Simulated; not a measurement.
The system is GdOF, space group R-3m.

```
Gd O F
1.0
     1.93037    1.11450    6.41973
    -1.93037    1.11450    6.41973
     0.00000   -4.45800   12.83947
Gd O F
4 4 4
Cartesian
  0.0000 0.0000 4.6518
  0.0000 -2.2290 11.0715
  0.0000 0.0000 14.6074
  0.0000 -2.2290 21.0272
  0.0000 0.0000 2.3464
  0.0000 -2.2290 8.7661
  0.0000 0.0000 16.9128
  0.0000 -2.2290 23.3325
  0.0000 0.0000 7.1250
  0.0000 -2.2290 13.5447
  0.0000 0.0000 12.1342
  0.0000 -2.2290 18.5540
```

Method: PBEsol with U = 6 eV on Gd f; plane-wave spin-polarised DFT, collinear, default PAW files, self-consistent single point. Settings: cutoff 420 eV, 8×8×4 k-mesh, Fermi-Dirac occupations, smearing width 0.1 eV, search for lower states off, initial order antiferro q=(0,0,1/2) +-+-, supercell matrix ([1, 0, 0], [0, 1, 0], [0, 0, 2]), start orbitals atoms, PAW set soft 2, starting moments 7 -7 7 -7 0 0 0 0 0 0 0 0 μB. Functional: PBEsol with U = 6 eV on Gd f. The cell is a computed entry of a database, at its computed volume; whether it is the phase that this substance takes at low temperature was not checked, so the results belong to this structure alone. The program's own search for lower states was off in the run that this rests on. The 4f shell is half filled, so it carries no orbital moment to first order.

**Question.** Predict the site moment.

By Hund's rule a half-filled 4f shell holds seven parallel spins, so Gd carries about 7 μB. Opposed moments of equal size cancel, so the cell has no net moment. Symmetry leaves 3 kinds of site among the 12 atoms, and equivalent atoms carry values of equal size. Of the site moment by atom, the largest in size is 6.86 μB, on Gd1.

Site moment by atom:

```csv
atom,site moment (μB)
Gd1,6.86
Gd2,-6.86
Gd3,6.86
Gd4,-6.86
O5,0.00
O6,0.00
O7,0.00
O8,0.00
F9,0.00
F10,0.00
F11,0.00
F12,0.00
```

Run time: 26 s on 4 threads of Intel Xeon Platinum 8488C (Sapphire Rapids), shared host (SCF, PBEsol+U, spin-polarised, GdOF, 12 atoms, k-mesh 8×8×4, cutoff 420 eV).

[Logs and program files are shortened in this print: banners, set-up blocks, solver, clock and traceback lines can be left out without a mark of their own.]

[Logs are printed without paths, hosts, clocks, repeated set-up lines and the standing remarks that a program may print on its own settings, such as how far it seeks lower states.]

[Hosts, paths, dates, database ids (printed as entryN), source tags and the programs' standing remarks are cut or masked in the printed files.]

[Where a cell is said to come from a database of computed structures, the database is the Materials Project.]
